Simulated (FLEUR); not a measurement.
# Magnetic state of Mn3Si from several starts

Aim: find out whether Mn3Si carries moments, and which collinear order costs least.

Program: FLEUR MaX-R8.1. Level of theory: PBE; all-electron FLAPW, Dirac cores, scalar-relativistic bands. Results are calculated unless marked as measured.

This is a report of a sequence of runs, with most program output left out.

## Step 1: Set-up

It takes space group Fm-3m (No. 225, cubic). The conventional cell has a = 5.722 Å, b = 5.722 Å, c = 5.722 Å, α = 90.00°, β = 90.00°, γ = 90.00°. Mn has 8 Mn at 2.48 Å and 6 Si at 2.86 Å nearest. Nearest to Mn lie 4 Si at 2.48 Å and 4 Mn at 2.48 Å. Nearest to Si lie 14 Mn at 2.48 to 2.86 Å. Farther neighbours are not listed.

Structure file:

```xyz
4
Lattice="0.0000 2.8610 2.8610 2.8610 0.0000 2.8610 2.8610 2.8610 0.0000" Properties=species:S:1:pos:R:3 pbc="T T T"
Mn    2.8610    2.8610    2.8610
Mn    1.4305    1.4305    1.4305
Mn    4.2915    4.2915    4.2915
Si    0.0000    0.0000    0.0000
```

## Step 2: Order 1, typed as ferro +++

The parallel start comes first: it shows whether parallel moments hold.

inpgen writes inp.xml from crystal.txt; cutoffs, mixing, functional, smearing and local orbitals are then set in the file. The k list default-1 (kpts.xml, not shown) is a Γ-centred 10×10×10 mesh; where the ranks do not divide the number of points, some are split in two of half the weight.

Contents of inp.xml:

```
<?xml version="1.0" encoding="UTF-8" standalone="no"?>
<fleurInput fleurInputVersion="0.39">
   <comment>
      Mn3Si
   </comment>
   <calculationSetup>
      <cutoffs Kmax="3.6" Gmax="10.8" GmaxXC="10.8" numbands="0"/>
      <scfLoop itmax="90" minDistance="0.00002" maxIterBroyd="15" imix="Anderson" alpha="0.05" precondParam="0.0" spinf="2.0" sdNocoIR="T"/>
      <coreElectrons ctail="T" frcor="F" kcrel="0" coretail_lmax="0"/>
      <xcFunctional name="pbe" relativisticCorrections="F"/>
      <magnetism jspins="2"/>
      <soc l_soc="F" theta="0.0" phi="0.0" spav="F"/>
      <expertModes spex="0" secvar="F"/>
      <geometryOptimization l_f="F" forcealpha="1.0" forcemix="BFGS" epsdisp="0.00001" epsforce="0.00001"/>
      <ldaU l_linMix="F" mixParam="0.05" spinf="1.0"/>
   </calculationSetup>
   <cell>
      <bzIntegration valenceElectrons="49.0" mode="hist" fermiSmearingEnergy="0.00367493">
         <kPointListSelection listName="default-1"/>
         <xi:include xmlns:xi="http://www.w3.org/2001/XInclude" href="kpts.xml"> </xi:include>
      </bzIntegration>
      <xi:include xmlns:xi="http://www.w3.org/2001/XInclude" href="sym.xml"> </xi:include>
      <bulkLattice scale="1.0">
         <bravaisMatrix>
            <row-1>    0.0000000000000000     5.4065064424806000     5.4065064424806000</row-1>
            <row-2>    5.4065064424806000     0.0000000000000000     5.4065064424806000</row-2>
            <row-3>    5.4065064424806000     5.4065064424806000     0.0000000000000000</row-3>
         </bravaisMatrix>
      </bulkLattice>
   </cell>
   <atomSpecies>
      <species name="Manganese 3.500" element="Mn" atomicNumber="25">
         <mtSphere radius="2.28" gridPoints="753" logIncrement="0.016"/>
         <atomicCutoffs lmax="8" lnonsphr="6"/>
         <electronConfig flipSpins="F">
            <coreConfig>(1s1/2) (2s1/2) (2p1/2) (2p3/2)</coreConfig>
            <valenceConfig>(3s1/2) (3p1/2) (3p3/2) (4s1/2) (3d3/2) (3d5/2)</valenceConfig>
            <stateOccupation state="(3d3/2)" spinUp="1.25" spinDown="0.75"/>
            <stateOccupation state="(3d5/2)" spinUp="3.0" spinDown="0.0"/>
         </electronConfig>
         <energyParameters s="4" p="4" d="3" f="4"/>
         <lo type="SCLO" l="0" n="3" eDeriv="0"/>
         <lo type="SCLO" l="1" n="3" eDeriv="0"/>
      </species>
      <species name="Silicon (Si)" element="Si" atomicNumber="14">
         <mtSphere radius="2.28" gridPoints="753" logIncrement="0.015"/>
         <atomicCutoffs lmax="8" lnonsphr="6"/>
         <electronConfig flipSpins="F">
            <coreConfig>(1s1/2) (2s1/2) (2p1/2) (2p3/2)</coreConfig>
            <valenceConfig>(3s1/2) (3p1/2) (3p3/2)</valenceConfig>
            <stateOccupation state="(3p1/2)" spinUp="0.333333" spinDown="0.333333"/>
            <stateOccupation state="(3p3/2)" spinUp="0.666667" spinDown="0.666667"/>
         </electronConfig>
         <energyParameters s="3" p="3" d="3" f="4"/>
      </species>
   </atomSpecies>
   <atomGroups>
      <atomGroup species="Manganese 3.500">
         <relPos label="                   1">1.000/2.000 1.000/2.000 1.000/2.000</relPos>
         <force calculate="T" relaxXYZ="TTT"/>
      </atomGroup>
      <atomGroup species="Manganese 3.500">
         <relPos label="                   2">1.000/4.000 1.000/4.000 1.000/4.000</relPos>
         <relPos label="                   3">-1.000/4.000 -1.000/4.000 -1.000/4.000</relPos>
         <force calculate="T" relaxXYZ="TTT"/>
      </atomGroup>
      <atomGroup species="Silicon (Si)">
         <relPos label="                   4">.0000000000 .0000000000 .0000000000</relPos>
         <force calculate="T" relaxXYZ="TTT"/>
      </atomGroup>
   </atomGroups>
   <output dos="F" band="F" slice="F">
      <bandDOS minEnergy="-.5*Htr" maxEnergy="0.5*Htr" sigma="0.015" storeEVData="T"/>
      <plotting iplot="0" polar="F">
         <plot TwoD="T" vec1="  1.0  0.0  0.0" vec2="  0.0  1.0  0.0" vec3="  0.0  0.0  1.0" zero="  0.0  0.0  0.0" file="plot"/>
      </plotting>
      <moessbauerParams electricFieldGradient="F" isomerShift="F" coreHyperfine="F" valenceHyperfine="F"/>
   </output>
</fleurInput>
```

Contents of crystal.txt:

```
Mn3Si
&input film=F cartesian=F /
0.00000000000  2.86100000000  2.86100000000
2.86100000000  0.00000000000  2.86100000000
2.86100000000  2.86100000000  0.00000000000
1.8897261246
1.0 1.0 1.0

4
25 0.50000000000  0.50000000000  0.50000000000 : 3.500
25 0.25000000000  0.25000000000  0.25000000000 : 3.500
25 0.75000000000  0.75000000000  0.75000000000 : 3.500
14 0.00000000000  0.00000000000  0.00000000000

&kpt div1=10 div2=10 div3=10 gamma=T /
```

Command:

```bash
$ OMP_NUM_THREADS=1 inpgen -f crystal.txt > inpgen.log  # inp.xml is then edited as shown
$ OMP_NUM_THREADS=1 mpirun -n 4 fleur_MPI > fleur.log
```

Elapsed: 71 s, on 4 MPI ranks of Arm Neoverse V1, shared host; peak memory 0.23 GiB.

Spin moment in the muffin-tin sphere by atom:

```tsv
atom	spin moment in the muffin-tin sphere (μB)
Mn1	2.62
Mn2	-0.83
Mn3	-0.83
Si4	0.04
```

This step gave:

- free energy: -102479.4056 eV
- program's band gap on this mesh (in a metal only a level spacing): 0.003903 eV
- magnetization: 1.029 μB
- final state: ferrimagnetic

The typed pattern was not kept: a seeded moment turned or collapsed.

After 65 cycles the largest moment stands at 2.62 μB.

## Step 3: Order 2, typed as antiferro q=(0,1/2,1/2) +-+--+

An opposed order shows whether neighbours prefer unlike signs.

The cell is doubled to 8 atoms to hold this order. The mesh is halved along the doubled vector, so that both cells sample the same points. The k list default-1 (kpts.xml, not shown) is a Γ-centred 10×5×10 mesh.

Changes to inp.xml since step 2:

```diff
@@ -17,3 +17,3 @@
    <cell>
-      <bzIntegration valenceElectrons="49.0" mode="hist" fermiSmearingEnergy="0.00367493">
+      <bzIntegration valenceElectrons="98.0" mode="hist" fermiSmearingEnergy="0.00367493">
          <kPointListSelection listName="default-1"/>
@@ -25,4 +25,4 @@
             <row-1>    0.0000000000000000     5.4065064424806000     5.4065064424806000</row-1>
-            <row-2>    5.4065064424806000     0.0000000000000000     5.4065064424806000</row-2>
-            <row-3>    5.4065064424806000     5.4065064424806000     0.0000000000000000</row-3>
+            <row-2>   10.8130128849611999     0.0000000000000000    10.8130128849611999</row-2>
+            <row-3>   10.8130128849611999     5.4065064424806000     5.4065064424806000</row-3>
          </bravaisMatrix>
@@ -39,2 +39,15 @@
             <stateOccupation state="(3d5/2)" spinUp="3.0" spinDown="0.0"/>
+         </electronConfig>
+         <energyParameters s="4" p="4" d="3" f="4"/>
+         <lo type="SCLO" l="0" n="3" eDeriv="0"/>
+         <lo type="SCLO" l="1" n="3" eDeriv="0"/>
+      </species>
+      <species name="Manganese -3.500" element="Mn" atomicNumber="25">
+         <mtSphere radius="2.28" gridPoints="753" logIncrement="0.016"/>
+         <atomicCutoffs lmax="8" lnonsphr="6"/>
+         <electronConfig flipSpins="F">
+            <coreConfig>(1s1/2) (2s1/2) (2p1/2) (2p3/2)</coreConfig>
+            <valenceConfig>(3s1/2) (3p1/2) (3p3/2) (4s1/2) (3d3/2) (3d5/2)</valenceConfig>
+            <stateOccupation state="(3d3/2)" spinUp="0.75" spinDown="1.25"/>
+            <stateOccupation state="(3d5/2)" spinUp="0.0" spinDown="3.0"/>
          </electronConfig>
@@ -58,3 +71,7 @@
       <atomGroup species="Manganese 3.500">
-         <relPos label="                   1">1.000/2.000 1.000/2.000 1.000/2.000</relPos>
+         <relPos label="                   1">1.000/2.000 .0000000000 1.000/2.000</relPos>
+         <force calculate="T" relaxXYZ="TTT"/>
+      </atomGroup>
+      <atomGroup species="Manganese -3.500">
+         <relPos label="                   2">1.000/2.000 1.000/2.000 1.000/2.000</relPos>
          <force calculate="T" relaxXYZ="TTT"/>
@@ -62,4 +79,9 @@
       <atomGroup species="Manganese 3.500">
-         <relPos label="                   2">1.000/4.000 1.000/4.000 1.000/4.000</relPos>
-         <relPos label="                   3">-1.000/4.000 -1.000/4.000 -1.000/4.000</relPos>
+         <relPos label="                   3">1.000/4.000 .0000000000 1.000/4.000</relPos>
+         <relPos label="                   6">-1.000/4.000 1.000/2.000 -1.000/4.000</relPos>
+         <force calculate="T" relaxXYZ="TTT"/>
+      </atomGroup>
+      <atomGroup species="Manganese -3.500">
+         <relPos label="                   4">1.000/4.000 1.000/2.000 1.000/4.000</relPos>
+         <relPos label="                   5">-1.000/4.000 .0000000000 -1.000/4.000</relPos>
          <force calculate="T" relaxXYZ="TTT"/>
@@ -67,3 +89,7 @@
       <atomGroup species="Silicon (Si)">
-         <relPos label="                   4">.0000000000 .0000000000 .0000000000</relPos>
+         <relPos label="                   7">.0000000000 .0000000000 .0000000000</relPos>
+         <force calculate="T" relaxXYZ="TTT"/>
+      </atomGroup>
+      <atomGroup species="Silicon (Si)">
+         <relPos label="                   8">.0000000000 1.000/2.000 .0000000000</relPos>
          <force calculate="T" relaxXYZ="TTT"/>
```

Contents of crystal.txt:

```
Mn3Si
&input film=F cartesian=F /
0.00000000000  2.86100000000  2.86100000000
5.72200000000  0.00000000000  5.72200000000
5.72200000000  2.86100000000  2.86100000000
1.8897261246
1.0 1.0 1.0

8
25 0.50000000000  0.00000000000  0.50000000000 : 3.500
25 0.50000000000  0.50000000000  0.50000000000 : -3.500
25 0.25000000000  0.00000000000  0.25000000000 : 3.500
25 0.25000000000  0.50000000000  0.25000000000 : -3.500
25 0.75000000000  0.00000000000  0.75000000000 : -3.500
25 0.75000000000  0.50000000000  0.75000000000 : 3.500
14 0.00000000000  0.00000000000  0.00000000000
14 0.00000000000  0.50000000000  0.00000000000

&kpt div1=10 div2=5 div3=10 gamma=T /
```

Wall time 21 min (4 MPI ranks); peak memory 0.94 GiB.

The run was cut off at its time limit.

After 45 cycles the density distance stands at 0.026 me/bohr³, still falling.

## Step 4: Start 3: antiferro q=(0,0,1/2) +-+-+-

Reversing part of the moments tests the sign of the couplings between them.

This order needs a doubled cell of 8 atoms. The mesh is halved along the doubled vector, so that both cells sample the same points. The k list default-1 (kpts.xml, not shown) is a Γ-centred 10×10×5 mesh.

Changes to inp.xml since step 3:

```diff
@@ -25,4 +25,4 @@
             <row-1>    0.0000000000000000     5.4065064424806000     5.4065064424806000</row-1>
-            <row-2>   10.8130128849611999     0.0000000000000000    10.8130128849611999</row-2>
-            <row-3>   10.8130128849611999     5.4065064424806000     5.4065064424806000</row-3>
+            <row-2>    5.4065064424806000     0.0000000000000000     5.4065064424806000</row-2>
+            <row-3>   10.8130128849611999    10.8130128849611999     0.0000000000000000</row-3>
          </bravaisMatrix>
@@ -71,3 +71,3 @@
       <atomGroup species="Manganese 3.500">
-         <relPos label="                   1">1.000/2.000 .0000000000 1.000/2.000</relPos>
+         <relPos label="                   1">1.000/2.000 1.000/2.000 .0000000000</relPos>
          <force calculate="T" relaxXYZ="TTT"/>
@@ -79,4 +79,4 @@
       <atomGroup species="Manganese 3.500">
-         <relPos label="                   3">1.000/4.000 .0000000000 1.000/4.000</relPos>
-         <relPos label="                   6">-1.000/4.000 1.000/2.000 -1.000/4.000</relPos>
+         <relPos label="                   3">1.000/4.000 1.000/4.000 -1.000/8.000</relPos>
+         <relPos label="                   5">-1.000/4.000 -1.000/4.000 1.000/8.000</relPos>
          <force calculate="T" relaxXYZ="TTT"/>
@@ -84,4 +84,4 @@
       <atomGroup species="Manganese -3.500">
-         <relPos label="                   4">1.000/4.000 1.000/2.000 1.000/4.000</relPos>
-         <relPos label="                   5">-1.000/4.000 .0000000000 -1.000/4.000</relPos>
+         <relPos label="                   4">1.000/4.000 1.000/4.000 3.000/8.000</relPos>
+         <relPos label="                   6">-1.000/4.000 -1.000/4.000 -3.000/8.000</relPos>
          <force calculate="T" relaxXYZ="TTT"/>
@@ -89,7 +89,4 @@
       <atomGroup species="Silicon (Si)">
-         <relPos label="                   7">.0000000000 .0000000000 .0000000000</relPos>
-         <force calculate="T" relaxXYZ="TTT"/>
-      </atomGroup>
-      <atomGroup species="Silicon (Si)">
-         <relPos label="                   8">.0000000000 1.000/2.000 .0000000000</relPos>
+         <relPos label="                   7">.0000000000 .0000000000 -1.000/4.000</relPos>
+         <relPos label="                   8">.0000000000 .0000000000 1.000/4.000</relPos>
          <force calculate="T" relaxXYZ="TTT"/>
```

Contents of crystal.txt:

```
Mn3Si
&input film=F cartesian=F /
0.00000000000  2.86100000000  2.86100000000
2.86100000000  0.00000000000  2.86100000000
5.72200000000  5.72200000000  0.00000000000
1.8897261246
1.0 1.0 1.0

8
25 0.50000000000  0.50000000000  0.25000000000 : 3.500
25 0.50000000000  0.50000000000  0.75000000000 : -3.500
25 0.25000000000  0.25000000000  0.12500000000 : 3.500
25 0.25000000000  0.25000000000  0.62500000000 : -3.500
25 0.75000000000  0.75000000000  0.37500000000 : 3.500
25 0.75000000000  0.75000000000  0.87500000000 : -3.500
14 0.00000000000  0.00000000000  0.00000000000
14 0.00000000000  0.00000000000  0.50000000000

&kpt div1=10 div2=10 div3=5 gamma=T /
```

Elapsed: 20 min, on 4 MPI ranks; peak memory 0.56 GiB.

Spin moment in the muffin-tin sphere by atom:

```tsv
atom	spin moment in the muffin-tin sphere (μB)
Mn1	2.34
Mn2	-2.34
Mn3	-0.55
Mn4	0.55
Mn5	-0.55
Mn6	0.55
Si7	0.00
Si8	0.00
```

Read from the output:

* free energy: -204958.7546 eV
* program's band gap on this mesh (in a metal only a level spacing): 2.66e-6 eV
* magnetization: 0 μB
* final state: antiferromagnetic

The typed pattern was not kept: a seeded moment turned or collapsed.

It lies 9.43 meV a seeded atom over the first start, and its largest moment is 2.34 μB against 2.62 μB.

## Step 5: Order 4, typed as antiferro q=(0,0,1/2) +-+--+

The cell is doubled to 8 atoms to hold this order. The mesh is halved along the doubled vector, so that both cells sample the same points.

Changes to inp.xml since step 4:

```diff
@@ -71,3 +71,3 @@
       <atomGroup species="Manganese 3.500">
-         <relPos label="                   1">1.000/2.000 1.000/2.000 .0000000000</relPos>
+         <relPos label="                   1">1.000/2.000 1.000/2.000 1.000/4.000</relPos>
          <force calculate="T" relaxXYZ="TTT"/>
@@ -75,3 +75,3 @@
       <atomGroup species="Manganese -3.500">
-         <relPos label="                   2">1.000/2.000 1.000/2.000 1.000/2.000</relPos>
+         <relPos label="                   2">1.000/2.000 1.000/2.000 -1.000/4.000</relPos>
          <force calculate="T" relaxXYZ="TTT"/>
@@ -79,4 +79,3 @@
       <atomGroup species="Manganese 3.500">
-         <relPos label="                   3">1.000/4.000 1.000/4.000 -1.000/8.000</relPos>
-         <relPos label="                   5">-1.000/4.000 -1.000/4.000 1.000/8.000</relPos>
+         <relPos label="                   3">1.000/4.000 1.000/4.000 1.000/8.000</relPos>
          <force calculate="T" relaxXYZ="TTT"/>
@@ -84,4 +83,11 @@
       <atomGroup species="Manganese -3.500">
-         <relPos label="                   4">1.000/4.000 1.000/4.000 3.000/8.000</relPos>
-         <relPos label="                   6">-1.000/4.000 -1.000/4.000 -3.000/8.000</relPos>
+         <relPos label="                   4">1.000/4.000 1.000/4.000 -3.000/8.000</relPos>
+         <force calculate="T" relaxXYZ="TTT"/>
+      </atomGroup>
+      <atomGroup species="Manganese -3.500">
+         <relPos label="                   5">-1.000/4.000 -1.000/4.000 3.000/8.000</relPos>
+         <force calculate="T" relaxXYZ="TTT"/>
+      </atomGroup>
+      <atomGroup species="Manganese 3.500">
+         <relPos label="                   6">-1.000/4.000 -1.000/4.000 -1.000/8.000</relPos>
          <force calculate="T" relaxXYZ="TTT"/>
@@ -89,4 +95,7 @@
       <atomGroup species="Silicon (Si)">
-         <relPos label="                   7">.0000000000 .0000000000 -1.000/4.000</relPos>
-         <relPos label="                   8">.0000000000 .0000000000 1.000/4.000</relPos>
+         <relPos label="                   7">.0000000000 .0000000000 .0000000000</relPos>
+         <force calculate="T" relaxXYZ="TTT"/>
+      </atomGroup>
+      <atomGroup species="Silicon (Si)">
+         <relPos label="                   8">.0000000000 .0000000000 1.000/2.000</relPos>
          <force calculate="T" relaxXYZ="TTT"/>
```

Changes to crystal.txt since step 4:

```diff
@@ -13,4 +13,4 @@
 25 0.25000000000  0.25000000000  0.62500000000 : -3.500
-25 0.75000000000  0.75000000000  0.37500000000 : 3.500
-25 0.75000000000  0.75000000000  0.87500000000 : -3.500
+25 0.75000000000  0.75000000000  0.37500000000 : -3.500
+25 0.75000000000  0.75000000000  0.87500000000 : 3.500
 14 0.00000000000  0.00000000000  0.00000000000
```

Run time: 25 min. Hardware: 4 MPI ranks; peak memory 0.85 GiB.

The run was cut off at its time limit.

After 59 cycles the density distance stands at 0.011 me/bohr³, above the threshold of 2e-05.

(Continued in part 2 of 2.)

[Logs and program files are shortened in this print: banners, set-up blocks, solver, clock and traceback lines can be left out without a mark of their own.]

[Logs are printed without paths, hosts, clocks, repeated set-up lines and the standing remarks that a program may print on its own settings, such as how far it seeks lower states.]

[Hosts, paths, dates, database ids (printed as entryN), source tags and the programs' standing remarks are cut or masked in the printed files.]

[Where a cell is said to come from a database of computed structures, the database is the Materials Project.]
